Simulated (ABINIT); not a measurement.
Two runs on SiC (F-43m).

Symmetry: F-43m, No. 216, cubic system. Conventional cell: a = 4.358 Å, b = 4.358 Å, c = 4.358 Å, α = 90.00°, β = 90.00°, γ = 90.00°. Nearest to Si lie 4 C at 1.89 Å. C has 4 Si at 1.89 Å nearest. Farther neighbours are not listed.

```
Si C
1.0
     0.00000    2.17900    2.17900
     2.17900    0.00000    2.17900
     2.17900    2.17900    0.00000
Si C
1 1
Direct
  0.00000 0.00000 0.00000
  0.25000 0.25000 0.25000
```

The cell and positions come from the Crystallography Open Database and are kept as given unless a step says otherwise.

The first (ABINIT, G0W0 on PBE, norm-conserving files, 6×6×6 mesh, 29 bands, screening to 130.6 eV, Godby-Needs plasmon pole) moved the gap on the mesh from 1.36 eV to 1.90 eV.

What gap does the second give (ABINIT, evGW on PBE, norm-conserving files, 6×6×6 mesh, 29 bands, screening to 130.6 eV, Godby-Needs plasmon pole, carried to self-consistency)?

2.19 eV, that is +0.29 eV from the first. Updating W too weakens the screening and widens the gap further.

In the updated screening the q = 0 part is built from Kohn-Sham bands under a rigid shift, the other q from the quasiparticle levels.

Measured cost of this study's runs, whether or not they are used above (ABINIT, PBE, SiC, 2 atoms, cutoff 37 Ha), all on 4 MPI ranks of Arm Neoverse V1, shared host:

| run | k-mesh | bands | screening cutoff | frequencies | runs | wall time |
| --- | --- | --- | --- | --- | --- | --- |
| SCF | 8×8×8 | – | – | – | 1 | 4.2 s |
| states at fixed density | 6×6×6 | 33 | – | – | 1 | 4.2 s |
| screening | 6×6×6 | 29 | 4.8 Ha | plasmon pole | 1 | 11 s |
| G0W0 self-energy | 6×6×6 | 29 | 4.8 Ha | plasmon pole | 1 | 2.9 s |
| screening, one cycle | 6×6×6 | 29 | 4.8 Ha | plasmon pole | 6 | 2.4 to 11 s each |
| evGW self-energy, one cycle | 6×6×6 | 29 | 4.8 Ha | plasmon pole | 3 | 36 s each |

Each time is that of one step. Some steps read the files of earlier runs, which need not all be listed here.

[Paths, hosts, dates, memory and timing lines, banners, echoed tables and standing remarks are left out of the program output.]

[Logs are printed without paths, hosts, clocks, repeated set-up lines and the standing remarks that a program may print on its own settings, such as how far it seeks lower states.]

[Runs of the session that timed out or met a known fault of the program may be left out.]

[Hosts, paths, dates, database ids (printed as entryN), source tags and the programs' standing remarks are cut or masked in the printed files.]

[G0W0 gaps are taken among the corrected bands and points alone; a level outside them can change the order at an edge.]

[Where the unnamed code stands beside ABINIT at settings called matched, ABINIT's density can come from a denser mesh and the files from another edition; pairs whose starting gaps differed by over 0.03 eV were left out, so agreement reads better than it is.]
